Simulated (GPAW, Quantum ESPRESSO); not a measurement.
**Near-edge structure at the Cu L₃ edge of CuAu (P4/mmm)**

What does one-electron theory with a core hole give for the Cu L₃ edge of CuAu (P4/mmm)?

Main program and level: GPAW 26.7.0; X-ray absorption from dipole matrix elements to empty bands, plane-wave PAW PBE, without spin-orbit coupling.

The database entry behind the starting cell is an old determination (1936), so it need not match the best structure at ambient conditions.

### 1. Set-up

Symmetry: P4/mmm, No. 123, tetragonal system. The conventional cell has a = 2.811 Å, b = 2.811 Å, c = 3.685 Å, α = 90.00°, β = 90.00°, γ = 90.00°. Au has 8 Cu at 2.71 Å and 4 Au at 2.81 Å nearest. Cu has 8 Au at 2.71 Å and 4 Cu at 2.81 Å nearest. Farther neighbours are not listed.

As a file:

```xyz
2
Lattice="2.8107 0.0000 0.0000 0.0000 2.8107 0.0000 0.0000 0.0000 3.6850" Properties=species:S:1:pos:R:3 pbc="T T T"
Au    0.0000    0.0000    0.0000
Cu    1.4054    1.4054    1.8425
```

### 2. Ground state of the crystal

A plain self-consistent run shows whether there is a gap, which decides the set-up of the core-hole run.

scf.py reads:

```python
import numpy as np
from ase import Atoms
from ase.parallel import parprint, paropen
from gpaw import GPAW, PW, FermiDirac, Mixer, MixerDif, setup_paths
from gpaw.test import gen
setup_paths.insert(0, '.')
gen('Cu', name='nch2p', xcname='PBE', corehole=(2, 1, 0), write_xml=True)
from gpaw.mpi import world
world.barrier()

atoms = Atoms('AuCu',
    cell=[[2.81074946, 0, 0],
     [0, 2.81074946, 0],
     [0, 0, 3.685]],
    scaled_positions=[[0, 0, 0],
     [0.5, 0.5, 0.5]],
    pbc=True)
atoms.calc = calc = GPAW(legacy_gpaw=True, mode=PW(500, force_complex_dtype=True), xc='PBE', setups={1: 'nch2p'},
    kpts={'size': (9, 9, 7), 'gamma': True}, occupations=FermiDirac(0.05),
    charge=0, mixer=Mixer(0.1, 5, 50), maxiter=150,
    convergence={'density': 0.0001, 'eigenstates': 1e-6}, txt='scf.txt')
energy = atoms.get_potential_energy() + calc.get_reference_energy()
ef = calc.get_fermi_level()
out = dict(energy=energy, fermi=ef, forces=atoms.get_forces().tolist())
parprint(f'all-electron energy {energy:.4f} eV, Fermi level {ef:.4f} eV')
ev = np.array([[calc.get_eigenvalues(k, s) for k in range(len(calc.get_ibz_k_points()))] for s in range(calc.get_number_of_spins())])
out['homo'], out['lumo'], out['counts'] = ev[ev < ef].max(), ev[ev > ef].min(), sorted(set((ev < ef).sum((0, 2)).tolist()))
out['filled'] = (ev[:, 0] < ef).sum(1).tolist()
import json
with paropen('out.json', 'w') as f:
    json.dump(out, f)
```

On the command line:

```bash
$ OMP_NUM_THREADS=1 mpirun -n 4 gpaw python scf.py
```

Numbers of over 12 decimals in the logs are rounded to 6 here.

The program printed:

```text
Input parameters:
  convergence: {density: 0.0001,
                eigenstates: 1e-06}
  kpts: {gamma: True,
         size: (9, 9, 7)}
  maxiter: 150
  mixer: {backend: pulay,
          beta: 0.1,
          method: separate,
          nmaxold: 5,
          weight: 50}
  mode: {ecut: 500.0,
         force_complex_dtype: True,
         name: pw}
  occupations: {fixmagmom: False,
                name: fermi-dirac,
                width: 0.05}
  setups: {1: nch2p}
  xc: PBE

Initialize ...

[... PAW data sets ...]

Reference energy: -561619.723624  # eV

Spin-paired calculation

[... convergence settings ...]
Symmetries present (total): 16
  [... symmetry matrices ...]

567 k-points: 9 x 9 x 7 Monkhorst-Pack grid
60 k-points in the irreducible part of the Brillouin zone
       k-points in crystal coordinates                weights
   0:     0.00000000    0.00000000    0.00000000          1/567
   1:     0.00000000    0.00000000    0.14285714          2/567
   2:     0.00000000    0.00000000    0.28571429          2/567
   3:     0.00000000    0.00000000    0.42857143          2/567
   4:     0.11111111    0.00000000    0.00000000          4/567
   5:     0.11111111    0.00000000    0.14285714          8/567
   6:     0.11111111    0.00000000    0.28571429          8/567
   7:     0.11111111    0.00000000    0.42857143          8/567
   8:     0.11111111    0.11111111    0.00000000          4/567
   9:     0.11111111    0.11111111    0.14285714          8/567
          ...
  59:     0.44444444    0.44444444    0.42857143          8/567

Wave functions: Plane wave expansion
  Cutoff energy: 500.000 eV
  Number of coefficients (min, max): 728, 753
  Pulay-stress correction: 0.000000 eV/Ang^3 (de/decut=0.000000)
  Using FFTW library
  Wavefunction extrapolation:
    Improved wavefunction reuse through dual PAW basis

Occupation numbers: Fermi-Dirac:
  width: 0.0500  # eV

Eigensolver
   Davidson(niter=2)

Densities:
  Coarse grid: 15*15*20 grid
  Fine grid: 30*30*40 grid
  Total Charge: 0.000000

Density mixing:
  Method: separate
  Backend: pulay
  Linear mixing parameter: 0.1
  old densities: 5
  Width of damping distribution: 1.1
  Damping of long wavelength oscillations: 50

[... Hamiltonian set-up ...]
Number of atoms: 2
Number of atomic orbitals: 18
Number of bands in calculation: 18
Number of valence electrons: 22
Bands to converge: occupied

... initialized

Initializing position-dependent things.

Density initialized from atomic densities
Creating initial wave functions:
  18 bands from LCAO basis set

Positions:
   0 Au     0.000000    0.000000    0.000000    ( 0.0000,  0.0000,  0.0000)
   1 Cu     1.405375    1.405375    1.842500    ( 0.0000,  0.0000,  0.0000)

Unit cell:
           periodic     x           y           z      points  spacing
  1. axis:    yes    2.810749    0.000000    0.000000    15     0.1874
  2. axis:    yes    0.000000    2.810749    0.000000    15     0.1874
  3. axis:    yes    0.000000    0.000000    3.685000    20     0.1842

  Lengths:   2.810749   2.810749   3.685000
  Angles:   90.000000  90.000000  90.000000

Effective grid spacing dv^(1/3) = 0.1863

iter:   1    -7.934909
iter:   2    -7.413430   -2.04  -1.27
iter:   3    -6.960644   -1.81  -1.39
iter:   4    -6.928786   -3.06  -1.81
iter:   5    -6.946182   -2.85  -1.98
iter:   6    -6.913545   -2.82  -2.62
iter:   7    -6.913352   -3.87  -2.86
iter:   8    -6.912866c  -4.72  -2.92
iter:   9    -6.912286c  -4.74  -3.18
iter:  10    -6.912295c  -7.22c -3.76
iter:  11    -6.912303c  -6.97c -3.80
iter:  12    -6.912272c  -5.66  -3.87
iter:  13    -6.912268c  -6.99c -4.35c

Converged after 13 iterations.

Dipole moment: (-0.000000, -0.000000, 0.000000) |e|*Ang

Energy contributions relative to reference atoms: (reference = -561619.723624)

Kinetic:        -17.161367
Potential:      +13.324028
External:        +0.000000
XC:              -3.315476
Entropy (-ST):   -0.003966
Local:           +0.242530
SIC:             +0.000000
--------------------------
Free energy:     -6.914251
Extrapolated:    -6.912268

Showing only first 2 kpts
 Kpt  Band  Eigenvalues  Occupancy
  0     9      7.75290    2.00000
  0    10      7.75290    2.00000
  0    11     11.33642    0.00000
  0    12     17.26626    0.00000

  1     9      7.60276    2.00000
  1    10      7.60276    2.00000
  1    11      9.94400    0.00000
  1    12     19.06140    0.00000

Fermi level: 9.18529

No gap
No difference between direct/indirect transitions

Forces in eV/Ang:
  0 Au   -0.00000    0.00000    0.00000
  1 Cu    0.00000    0.00000    0.00000
Scalar-relativistic atomic PBE calculation for Cu (Copper, Z=29)
Core hole in 2p state (2p occupation: 6.0)
600 radial gridpoints.
|------------------------------------------------|
|------------------------------------------------|
[... the atom generator's iteration count ...]

Energy contributions:
-------------------------
Kinetic:    +1678.611141
XC:           -67.527614
Potential:  -3265.591404
-------------------------
Total:      -1654.507877

state      eigenvalue         ekin         rmax
-----------------------------------------------
1s^2.0 :  -325.121997   419.986041        0.034
2s^2.0 :   -39.032692    78.951233        0.197
2p^6.0 :   -33.699602    76.932155        0.158
3s^2.0 :    -4.213622    17.275202        0.613
3p^6.0 :    -2.651474    15.140742        0.619
3d^10.0:    -0.185175     9.262459        0.603
4s^1.0 :    -0.169359     1.124220        2.272
4p^0.0 :    -0.025646     0.342859        3.660
-----------------------------------------------
(units: Bohr and Hartree)

Generating PAW setup
Kinetic energy of the core from tauc = 1599.969938459646
Cutoffs:
rc(s)=2.200
rc(p)=2.200
rc(d)=2.000
rc(vbar)=1.800
rc(comp)=2.000
rc(nct)=2.200

Kinetic energy of the core states: 1584.862336
Charge: 0.0
Core electrons: 18.0
Valence electrons: 11.0
Pseudo-core charge: 0.379143
Shape function alpha=2.500
Pseudo-electron charge 4.194501
state    eigenvalue         norm
--------------------------------
4s(1) :    -0.169359     1.055123
*s    :     0.830641
4p(0) :    -0.025646     1.001365
*p    :     0.974354
3d(10):    -0.185175     0.276023
*d    :     0.814825
--------------------------------

Diagonalizing with gridspacing h=0.050

state   all-electron     PAW
-------------------------------
4s:      -0.169359    -0.169444
4p:      -0.025646    -0.025509
3d:      -0.185175    -0.185614
*f:                    0.070264
-------------------------------
all-electron energy -561626.6359 eV, Fermi level 9.1853 eV
```

Run time: 9 s. Hardware: 4 MPI ranks of Arm Neoverse V1, shared host; peak memory 0.18 GiB; 36 s of CPU time.

The mesh shows no gap, so the system is treated as a metal and the core electron is put at the Fermi level (neutral cell).

### 3. Spectrum without a core hole, Cu atom 2

Without a hole the spectrum is the empty density of states of the right symmetry on the absorber, weighted by matrix elements. It needs only the small cell and serves as the baseline. The data set with a hole of occupation 0 only carries the core orbital.

The absorber has 8 Au at 2.71 Å and 4 Cu at 2.81 Å (distorted cuboctahedral, site symmetry 4/mmm).

xas.py reads:

```python
import numpy as np
from ase import Atoms
from ase.parallel import parprint, paropen
from gpaw import GPAW, PW, FermiDirac, Mixer, MixerDif, setup_paths
from gpaw.test import gen
setup_paths.insert(0, '.')
gen('Cu', name='nch2p', xcname='PBE', corehole=(2, 1, 0), write_xml=True)
from gpaw.mpi import world
world.barrier()

atoms = Atoms('AuCu',
    cell=[[2.81074946, 0, 0],
     [0, 2.81074946, 0],
     [0, 0, 3.685]],
    scaled_positions=[[0, 0, 0],
     [0.5, 0.5, 0.5]],
    pbc=True)
atoms.calc = calc = GPAW(legacy_gpaw=True, mode=PW(500, force_complex_dtype=True), xc='PBE', setups={1: 'nch2p'},
    kpts={'size': (12, 12, 9), 'gamma': True}, occupations=FermiDirac(0.1),
    charge=0, mixer=Mixer(0.1, 5, 50), maxiter=150,
    convergence={'density': 0.0001, 'eigenstates': 1e-6}, txt='scf.txt')
energy = atoms.get_potential_energy() + calc.get_reference_energy()
ef = calc.get_fermi_level()
out = dict(energy=energy, fermi=ef, forces=atoms.get_forces().tolist())
parprint(f'all-electron energy {energy:.4f} eV, Fermi level {ef:.4f} eV')
ev = np.array([[calc.get_eigenvalues(k, s) for k in range(len(calc.get_ibz_k_points()))] for s in range(calc.get_number_of_spins())])
out['homo'], out['lumo'], out['counts'] = ev[ev < ef].max(), ev[ev > ef].min(), sorted(set((ev < ef).sum((0, 2)).tolist()))
out['filled'] = (ev[:, 0] < ef).sum(1).tolist()

from ase.units import Ha
from gpaw.xas import dipole_matrix_elements
nb = int(calc.get_number_of_electrons() / 2) + 21
top = nb
nscf = calc.fixed_density(kpts={'size': (11, 11, 8), 'gamma': True},
    convergence={'eigenstates': 1.0}, txt='nscf.txt')
nscf.diagonalize_full_hamiltonian(nbands=nb)
cell = atoms.cell.array
ops = [cell.T @ U.T @ np.linalg.inv(cell.T) for U in nscf.wfs.kd.symmetry.op_scc]
E = np.arange(-25, 34, 0.1)
fwhm = np.interp(E, [4, 25], [0.9, 3.5])
Y, X, zero, highest = 0, 0, 1e9, 1e9
for spin in range(nscf.get_number_of_spins()):
    wfs = nscf.wfs
    A = dipole_matrix_elements(wfs.setups[1])
    eps = np.zeros((wfs.kd.nibzkpts, nb))
    d = np.zeros((3, A.shape[1], wfs.kd.nibzkpts, nb), complex)
    for kpt in wfs.kpt_u:
        if kpt.s == spin and 1 in kpt.P_ani:
            eps[kpt.k] = kpt.eps_n * Ha
            d[:, :, kpt.k] = (kpt.weight * wfs.nspins / 2) ** 0.5 * np.inner(A, kpt.P_ani[1])
    world.sum(eps)
    world.sum(d)
    T = np.einsum('amkn,bmkn->abkn', d, d.conj()).real
    T = sum(np.einsum('ai,ijkn,bj->abkn', R, T, R) for R in ops) / len(ops)
    empty = eps > ef
    zero, highest = min(zero, eps[empty].min()), min(highest, eps[:, top - 1].min())
    lines = [(eps, T, empty)] if spin == 0 else lines + [(eps, T, empty)]
for eps, T, empty in lines:
    f = np.einsum('aakn->akn', T).reshape(3, -1)
    x = eps.ravel() - zero
    w = np.interp(x, E, fwhm) / 2.35482
    g = np.exp(-0.5 * ((E[:, None] - x) / w) ** 2) / (w * (2 * np.pi) ** 0.5)
    Y = Y + (f * empty.ravel()) @ g.T
    X = X + (f * ~empty.ravel()) @ g.T
out.update(E=E.round(2).tolist(), xas=Y.tolist(), xes=X.tolist(), zero=zero, valid=highest - zero, nk=len(eps), nb=nb)
for i in range(0, len(E), 10):
    parprint(f'{E[i]:7.2f}', *(f'{v:10.3e}' for v in Y[:, i]))
import json
with paropen('out.json', 'w') as f:
    json.dump(out, f)
```

On the command line:

```bash
$ OMP_NUM_THREADS=1 mpirun -n 4 gpaw python xas.py
```

The program printed:

```text
Input parameters:
  convergence: {density: 0.0001,
                eigenstates: 1e-06}
  kpts: {gamma: True,
         size: (12, 12, 9)}
  maxiter: 150
  mixer: {backend: pulay,
          beta: 0.1,
          method: separate,
          nmaxold: 5,
          weight: 50}
  mode: {ecut: 500.0,
         force_complex_dtype: True,
         name: pw}
  occupations: {fixmagmom: False,
                name: fermi-dirac,
[...]
*d    :     0.814825
--------------------------------

Diagonalizing with gridspacing h=0.050

state   all-electron     PAW
-------------------------------
4s:      -0.169359    -0.169444
4p:      -0.025646    -0.025509
3d:      -0.185175    -0.185614
*f:                    0.070264
-------------------------------
all-electron energy -561626.6188 eV, Fermi level 9.1896 eV
[...]
32.00  6.439e-05  6.439e-05  5.867e-05
  33.00  6.311e-05  6.311e-05  5.729e-05
[key lines of the parts left out:]
Converged after 13 iterations.
Dipole moment: (0.000000, -0.000000, 0.000000) |e|*Ang
Free energy:     -6.906015
Fermi level: 9.18956
```

It took 39 s on 4 MPI ranks; peak memory 0.27 GiB; 2.6 min of CPU time.

The Cu L₃ spectrum, Cu atom 2, no core hole (energy from the lowest empty level; intensity scaled to a mean of 1 over the first 20 eV; polarised curves are means over the symmetry-equivalent atoms):

```tsv
E (eV)	isotropic	ε ⊥ c	ε ∥ c
-2.0	0.00	0.00	0.00
-1.0	0.01	0.01	0.01
0.0	1.01	1.00	1.02
1.0	1.53	1.56	1.46
2.0	1.13	1.14	1.12
3.0	1.04	1.00	1.11
4.0	1.12	1.06	1.23
5.0	0.97	0.97	0.97
6.0	0.86	0.91	0.77
7.0	0.92	0.96	0.83
8.0	0.84	0.88	0.77
9.0	0.95	0.97	0.92
10.0	1.03	1.00	1.07
11.0	1.02	1.00	1.06
12.0	0.94	0.92	1.00
13.0	0.93	0.90	0.98
14.0	0.94	0.93	0.96
15.0	0.91	0.94	0.87
16.0	0.93	0.97	0.84
17.0	0.91	0.93	0.86
18.0	0.93	0.91	0.95
19.0	0.99	0.95	1.07
20.0	0.96	0.91	1.05
21.0	0.86	0.84	0.91
22.0	0.82	0.82	0.82
23.0	0.87	0.89	0.83
24.0	0.97	1.00	0.93
25.0	1.08	1.09	1.06
26.0	1.18	1.17	1.20
27.0	1.25	1.22	1.30
28.0	1.25	1.22	1.31
29.0	1.16	1.14	1.20
30.0	1.04	1.04	1.04
31.0	0.95	0.97	0.92
32.0	0.90	0.93	0.85
```

Main maxima below 30 eV (height): 0.7 eV (1.68), 4.0 eV (1.12), 10.7 eV (1.03), 13.7 eV (0.94), 19.3 eV (0.99) and 27.5 eV (1.26). At an L edge the dipole rule selects empty d and s states; the absorber's d shell is nominally full, so the onset shows only d character mixed into the empty bands.

The same matrix elements for filled bands give the Cu L₃ emission of Cu atom 2 (ground-state approximation; energy from the lowest empty level, largest value 1):

```tsv
E (eV)	emission
-24.00	0.00
-23.25	0.00
-22.50	0.00
-21.75	0.00
-21.00	0.00
-20.25	0.00
-19.50	0.00
-18.75	0.00
-18.00	0.00
-17.25	0.00
-16.50	0.00
-15.75	0.00
-15.00	0.00
-14.25	0.00
-13.50	0.00
-12.75	0.00
-12.00	0.00
-11.25	0.00
-10.50	0.00
-9.75	0.00
-9.00	0.00
-8.25	0.00
-7.50	0.00
-6.75	0.01
-6.00	0.03
-5.25	0.05
-4.50	0.08
-3.75	0.11
-3.00	0.43
-2.25	0.96
-1.50	0.64
-0.75	0.10
0.00	0.02
0.75	0.00
1.50	0.00
2.25	0.00
3.00	0.00
```

Emission maxima: -2.0 eV (1.00).

### 4. Reference energy of the supercell

The photon energy needs a difference of total energies, so the cell and mesh of the coming hole run are first run without a hole.

scf.py, as its differences from that of step 2:

```diff
@@ -10,11 +10,17 @@
 
-atoms = Atoms('AuCu',
-    cell=[[2.81074946, 0, 0],
-     [0, 2.81074946, 0],
-     [0, 0, 3.685]],
+atoms = Atoms('Au4Cu4',
+    cell=[[2.81074946, 2.81074946, 3.685],
+     [-2.81074946, 2.81074946, -3.685],
+     [-2.81074946, 2.81074946, 3.685]],
     scaled_positions=[[0, 0, 0],
-     [0.5, 0.5, 0.5]],
+     [0.5, 0.5, 0],
+     [0, 0.5, 0.5],
+     [0.5, 0, 0.5],
+     [0.5, 0, 0],
+     [0, 0.5, 0],
+     [0.5, 0.5, 0.5],
+     [0, 0, 0.5]],
     pbc=True)
-atoms.calc = calc = GPAW(legacy_gpaw=True, mode=PW(500, force_complex_dtype=True), xc='PBE', setups={1: 'nch2p'},
-    kpts={'size': (9, 9, 7), 'gamma': True}, occupations=FermiDirac(0.05),
+atoms.calc = calc = GPAW(legacy_gpaw=True, mode=PW(500, force_complex_dtype=True), xc='PBE', setups={4: 'nch2p'},
+    kpts={'size': (6, 6, 6), 'gamma': True}, occupations=FermiDirac(0.1),
     charge=0, mixer=Mixer(0.1, 5, 50), maxiter=150,
```

On the command line:

```bash
$ OMP_NUM_THREADS=1 mpirun -n 4 gpaw python scf.py
```

The program printed:

```text
Input parameters:
  convergence: {density: 0.0001,
                eigenstates: 1e-06}
  kpts: {gamma: True,
         size: (6, 6, 6)}
  maxiter: 150
  mixer: {backend: pulay,
          beta: 0.1,
          method: separate,
          nmaxold: 5,
          weight: 50}
  mode: {ecut: 500.0,
         force_complex_dtype: True,
         name: pw}
  occupations: {fixmagmom: False,
                name: fermi-dirac,
[...]
*s    :     0.830641
4p(0) :    -0.025646     1.001365
*p    :     0.974354
3d(10):    -0.185175     0.276023
*d    :     0.814825
--------------------------------

Diagonalizing with gridspacing h=0.050

state   all-electron     PAW
-------------------------------
4s:      -0.169359    -0.169444
4p:      -0.025646    -0.025509
3d:      -0.185175    -0.185614
*f:                    0.070264
-------------------------------
all-electron energy -2246506.4438 eV, Fermi level 9.1864 eV
[key lines of the parts left out:]
Converged after 15 iterations.
Dipole moment: (-0.000000, 0.000000, -0.000000) |e|*Ang
Free energy:    -27.600346
Fermi level: 9.18642
```

Elapsed: 84 s, on 4 MPI ranks; peak memory 0.31 GiB.

Reference energy: -2246506.444 eV with the cores included.

[end of part 1 of 2]

[Banner, clock and machine lines of the logs are left out without a mark of their own.]

[Logs are printed without paths, hosts, clocks, repeated set-up lines and the standing remarks that a program may print on its own settings, such as how far it seeks lower states.]

[Hosts, paths, dates, database ids (printed as entryN), source tags and the programs' standing remarks are cut or masked in the printed files.]

[Lists of maxima count a maximum above −3 eV only where it reaches 4 % of the highest in the window and stands out from its surroundings by 2 % of it (1.5 % where it reaches 55 %); shoulders and weaker maxima are passed over, and of the rest the first, up to two pre-edge ones and the few strongest are named.]

[This study's Quantum ESPRESSO runs used version 7.5.]
